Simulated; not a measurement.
# Charge state 0 of H_F in LiF (Fm-3m), part 2 of 2

Aim: the structure, spin and electronic states of H_F in LiF (Fm-3m) with charge 0. The model is a cell of 64 host atoms with 1 F taken out and 1 H put in.

Plane-wave PAW DFT, r2SCAN; relaxation and single points of a defect supercell.

So far: The starting structure; Geometry, r2SCAN.

## (3) Single point on the relaxed structure

Level of this step: plane-wave PAW DFT, r2SCAN; single point of a neutral defect supercell on the structure relaxed with r2SCAN.

This run also reports how far each state near the gap is spread.

File q0.point/input.yaml:

```yaml
crystal:
  checkpoint: "../q0.relax_smeared.run"
  host: checkpoint
basis:
  ecutwfc: 500
  xc_grid: 2
hamiltonian:
  xc: r2scan
kpoints:
  mp_grid: { grid: [1, 1, 1] }
scf:
  occupations: { method: fermi_dirac, width: 0.01 }
  max_iter: 60
output:
  forces: true
  eigenvalues: true
  charged_corrections:
    epsilon: 2.09
    static_epsilon: 9.0
    defect_position: [0.25, 0.5, 0.5]
  eigenstates: { localisation: true }
  populations: true
  band_densities: [{ bands: [v1, v1] }, { bands: [c1, c1] }]
  write_density: true
  write_potential: true
  volumetric_format: npy
checkpoint:
  read: "../q0.relax_smeared.run"
  write: "../q0.point.run"
  compress: false
  write_wavefunctions: false
  write_every: 100000
```

Started as:

```console
> dft run input.yaml --threads 4 --pin off --max-ram 7536MiB --backend cpu --events-out ev --progress --plain --runs-dir out
```

Numbers of over 12 decimals in the logs are rounded to 6 here.

The log of the run:

```text
[...]
Warning: at least one further symmetry operation maps every atom of the structure, as the run holds it, onto an atom to within 3.82e-5 (fractional), and is not used: no operation is sought that the atoms, as the run holds them, miss by more than 2.00e-5, [...]
crystal.checkpoint: the structure is that of <dir>, a `relax` run, at its step 5: its result, under r2scan at a charge of 0 e; 64 atoms read, 0 with a starting moment; crystal.structure_sha256 for this input is
[...]
Crystal: 64 atoms, lattice volume = 508.030 Å³
Basis set: ecut = 500 eV, 12965 PW (Γ), exchange–correlation on 120×120×120 points (8 copies of the dense FFT grid, shifted against one another)
Bands: 221, of which v1, the nominal top of the filled ones, is band 157 counted from 1 (156 counted from 0)
Symmetry: 1 space group operations
[...]
k-points: 1
[...]
SCF iter   1: F=—  HF=-31790.018035 eV  |F-HF|=—  |Δ(HF+E_count)|=         —  Δρ=2.17e-6  dr2=1.35e-8  dr2_τ=2.80e-9  ethr=1.36e-11  ⟨swp⟩=4.0  Hψ=528  notcnv=0
[...]
SCF iter   2: F=-31790.018035 eV  HF=-31790.018035 eV  |F-HF|=4.35e-9  |Δ(HF+E_count)|=   8.28e-9  Δρ=1.24e-6  dr2=4.97e-9  dr2_τ=6.90e-10  ethr=4.30e-12  ⟨swp⟩=5.0  Hψ=790  notcnv=0
SCF 1 converged in 2 iterations: F = -31790.018035 eV  dr2 = 4.97e-9
[...]
SCF converged after 2 iterations
Free energy (F): -31790.018035 eV
[...]
Internal energy: -31790.018035 eV  (E = F + TS)
E sigma→0 (E₀):  -31790.018035 eV
Fermi energy:    6.886542 eV
[...]
--- Forces (eV/Å), atoms counted from 1 ---
  atom   1  Li     0.00018116    -0.00004844     0.00027230
  atom   2  Li    -0.00000854     0.00011602     0.00000040
  [... 9 atoms left out ...]
  atom  12  Li     0.00010842    -0.00025222    -0.00002713
  [... 6 atoms left out ...]
  atom  19  Li    -0.00005038    -0.00024259     0.00008931
  [... 5 atoms left out ...]
  atom  25  Li     0.00007111    -0.00014363    -0.00006288
  [... 1 atom left out ...]
  atom  27  Li     0.00005098    -0.00019529     0.00023064
  atom  28  Li     0.00014410    -0.00035097    -0.00013811
  atom  29  F      0.00004147     0.00023438    -0.00031308
  atom  30  F      0.00006214    -0.00016850    -0.00007532
  atom  31  H     -0.00009809    -0.00020183    -0.00003586
  atom  32  F     -0.00026121    -0.00009404    -0.00035852
  [... 24 atoms left out ...]
  atom  57  Li     0.00047666    -0.00018858    -0.00016698
  [... 7 atoms left out ...]
  max |Σ_I F_I| component: 1.77e-3 eV/Å
--- Band table (eV) ---
[...]
--- Löwdin populations: 64 sites ---
  site symbol       q [e]
     0     Li      2.2056
     1     Li      2.2057
  [... 9 atoms left out ...]
    11     Li      2.2230
  [... 6 atoms left out ...]
    18     Li      2.2230
  [... 5 atoms left out ...]
    24     Li      2.2230
  [... 1 atom left out ...]
    26     Li      2.2230
    27     Li      2.2230
    28      F      7.7429
    29      F      7.7429
    30      H      1.6228
    31      F      7.7429
  [... 24 atoms left out ...]
    56     Li      2.2230
  [... 7 atoms left out ...]
  spilling = 0.005381 (of n_electrons = 314.000000)
--- Band densities, each state counted as filled ---
  window                                       electrons  max residual (eV)  cut levels
  bands: [v1, v1]                               2.000000             2.4e-9           0
  bands: [c1, c1]                               2.000000             2.2e-5           0
```

The job ended after 1.5 s (4 threads of AMD EPYC 9R45, shared host; peak memory 0.87 GiB).

From eigenstates.tsv, first k-point; energies on the run's zero. The participation number counts the atoms that a state is spread over, of 64; bands count from 0.

| spin | band | energy (eV) | occupation | participation | largest share on | share |
| --- | --- | --- | --- | --- | --- | --- |
| both | 151 | 0.231 | 2.00 | 20.4 | F22 | 0.07 |
| both | 152 | 0.231 | 2.00 | 17.5 | F40 | 0.07 |
| both | 153 | 0.454 | 2.00 | 32.7 | F23 | 0.05 |
| both | 154 | 0.454 | 2.00 | 32.4 | F63 | 0.05 |
| both | 155 | 0.454 | 2.00 | 32.4 | F15 | 0.05 |
| both | 156 | 2.810 | 2.00 | 2.2 | H31 | 0.67 |
| both | 157 | 10.963 | 0.00 | 62.3 | F15 | 0.02 |
| both | 158 | 12.160 | 0.00 | 15.4 | H31 | 0.17 |
| both | 159 | 12.160 | 0.00 | 15.4 | H31 | 0.17 |
| both | 160 | 12.160 | 0.00 | 15.2 | H31 | 0.17 |
| both | 161 | 12.510 | 0.00 | 56.0 | Li35 | 0.02 |

Under r2SCAN at the zone centre alone, the highest filled state is spread over 2 of 64 atoms, and the lowest empty one, 8.15 eV above it, is spread over 62 of 64 atoms.

Löwdin populations of the atoms near the centre, and their excess over far atoms of the same element, which can also hold differences between inequivalent host sites (the log counts sites from 0):

| atom | distance from the centre (Å) | electrons | excess |
| --- | --- | --- | --- |
| H31 | 0.01 | 1.623 | - |
| Li28 | 2.00 | 2.223 | 0.018 |
| Li25 | 2.00 | 2.223 | 0.018 |
| Li27 | 2.00 | 2.223 | 0.018 |
| Li19 | 2.00 | 2.223 | 0.018 |
| Li57 | 2.01 | 2.223 | 0.018 |
| Li12 | 2.01 | 2.223 | 0.018 |
| F30 | 2.82 | 7.743 | 0.002 |

Smooth density of the highest filled band in the ac plane at fractional y = 0.500, through the centre, with atoms of Li and F and H within 0.45 Å of it.

Ten steps, logarithmic in the rise over the least value, from '0' (0.0 Å⁻³) to '9' (1.4 Å⁻³), each cell a mean:
```
0000000000000000000000
0000000000000000000000
0000000000000000000000
0000000000011000000001
2000010000032000000013
4200000001331000000001
2100111100210000000000
0002333210000000000000
0023555431000000000000
0135687642000000000000
0135799742010000000001
0135798642000000000000
0024566531000000000000
0012444320000000000000
1001222100110000000000
3200000001320000000000
2100010000232000000013
1000000000021000000002
0000000000000000000000
0000000000000000000000
0000000000000000000000
0000000000000000000000
```
Columns run along a (8.0 Å), rows up along c (8.0 Å). Atoms in or near the plane, at fractional coordinates: Li at (0.00, 0.00), Li at (0.25, 0.25), F at (0.00, 0.25), F at (0.25, 0.00), Li at (0.00, 0.50), Li at (0.25, 0.75), F at (0.00, 0.75), H at (0.25, 0.50), Li at (0.50, 0.00), Li at (0.75, 0.25), F at (0.50, 0.25), F at (0.75, 0.00), Li at (0.50, 0.50), Li at (0.75, 0.75) and more.

Smooth density of the lowest empty band in the ac plane at fractional y = 0.500, through the centre, with atoms of Li and F and H within 0.45 Å of it.

Ten steps, logarithmic in the rise over the least value, from '0' (0.01 × 1e-2 Å⁻³) to '9' (4.94 × 1e-2 Å⁻³), each cell a mean:
```
5343587344453324772334
3454233355433431322443
2455544555323443234432
4245545553242343234324
8424344442696133543238
8412265221587233653338
3111042010242344434423
1110010001123555445543
2100132000135553224554
3101455300234543762553
6412587412554536994444
4202576311444535873453
2000243100135542333554
2100011001134554345554
1010021010022454445532
6211254110475243543326
9423354331697233653249
6235444542474233333326
2355555554222344334431
3455423455433442123443
4453376244343422652333
6442699434574315983225
```
Columns run along a (8.0 Å), rows up along c (8.0 Å). Atoms in or near the plane, at fractional coordinates: Li at (0.00, 0.00), Li at (0.25, 0.25), F at (0.00, 0.25), F at (0.25, 0.00), Li at (0.00, 0.50), Li at (0.25, 0.75), F at (0.00, 0.75), H at (0.25, 0.50), Li at (0.50, 0.00), Li at (0.75, 0.25), F at (0.50, 0.25), F at (0.75, 0.00), Li at (0.50, 0.50), Li at (0.75, 0.75) and more.

Electrostatic potential energy in the ac plane at fractional y = 0.500, through the centre, with atoms of Li and F and H within 0.45 Å of it. With pseudopotentials it is smooth inside the atoms' cores, unlike the true potential.

Values in eV, 12 rows by 16 columns, each cell a mean:
```
-15   0   5 -16 -24  -1   4 -10 -15  -1   5 -16 -24  -1   4 -10
  2   6   7   4   2   6   7   4   2   6   7   4   2   6   7   4
-33  -6   3 -16 -23  -4   3 -26 -33  -7   3 -16 -23  -4   3 -26
-24  -1   4  -9 -15   0   5 -16 -24  -1   4 -10 -15   0   5 -16
  2   6   7   6   6   7   7   4   2   6   7   4   2   6   7   4
-23  -3   7  -4 -16   6   3 -16 -23  -4   3 -26 -33  -6   2 -16
-15   0   7   2  -4   7   4  -9 -15  -1   5 -16 -24  -1   4 -10
  2   7   7   4   3   6   7   4   2   6   7   4   2   6   7   4
-33  -6   3 -16 -23  -4   3 -26 -33  -6   3 -16 -23  -4   3 -26
-24  -1   4 -10 -15  -1   5 -16 -24  -1   4 -10 -15  -1   5 -16
  2   6   7   4   1   6   7   4   2   6   7   4   2   6   7   4
-23  -4   3 -26 -33  -6   3 -16 -23  -4   3 -26 -33  -6   3 -16
```
Columns run along a (8.0 Å; values clipped at the 3rd and 97th percentile), rows up along c (8.0 Å). Atoms in or near the plane, at fractional coordinates: Li at (0.00, 0.00), Li at (0.25, 0.25), F at (0.00, 0.25), F at (0.25, 0.00), Li at (0.00, 0.50), Li at (0.25, 0.75), F at (0.00, 0.75), H at (0.25, 0.50), Li at (0.50, 0.00), Li at (0.75, 0.25), F at (0.50, 0.25), F at (0.75, 0.00), Li at (0.50, 0.50), Li at (0.75, 0.75) and more.

From the caveats of place-levels on the r2SCAN run of this state at the zone centre alone, each cut to its opening words:

- charge 0: its only k-point is the zone centre, where a defect's energies can be off by tenths of an eV or more

## (4) Outcome

- charge: 0
- total moment: none, the run has no spin polarisation
- energy gained in the first finished relaxation of this state as set up: 0.40 eV, from the randomly displaced start
- largest displacement from the ideal sites: 0.01 Å
- neighbours of H31: Li 2.00, Li 2.00, Li 2.00, Li 2.00, Li 2.00, Li 2.00 Å
- move of H31 off its site: 0.00 Å
- highest filled state at the first k-point: spread over 2 of 64 atoms
- lowest empty state at the first k-point: 8.15 eV above it, spread over 62 of 64 atoms

In words: At charge 0 the cell relaxes by 0.40 eV from its start (a figure that depends in part on that start) in its first finished relaxation; after the last one (r2SCAN) atoms stand up to 0.01 Å from the ideal sites; at the first k-point the highest filled state is spread over 2 of 64 atoms and the lowest empty one lies 8.15 eV above it. place-levels (r2SCAN) holds charge 0 at 0 μB. The energy fell by 0.401 eV from the randomly displaced start; against the sites as typed, Li19 ends farthest off, by 0.01 Å, once the mean shift is taken out. Keep in mind: sampling at the zone centre alone can move energies of charged and open-shell states by tenths of an eV or more in cells of this size; the images are only 8.0 Å apart; r2SCAN makes the gap too small and tends to spread out bound carriers.

[Logs are printed without paths, hosts, clocks, repeated set-up lines and the standing remarks that a program may print on its own settings, such as how far it seeks lower states.]

[Hosts, paths, dates, database ids (printed as entryN), source tags and the programs' standing remarks are cut or masked in the printed files.]

[A defect's name tells the site on which it was built; relaxed atoms can leave that site.]

[For some hosts the program warned that the k-mesh of the response run may be too coarse for force constants and the static dielectric constant; such warnings are not shown here.]
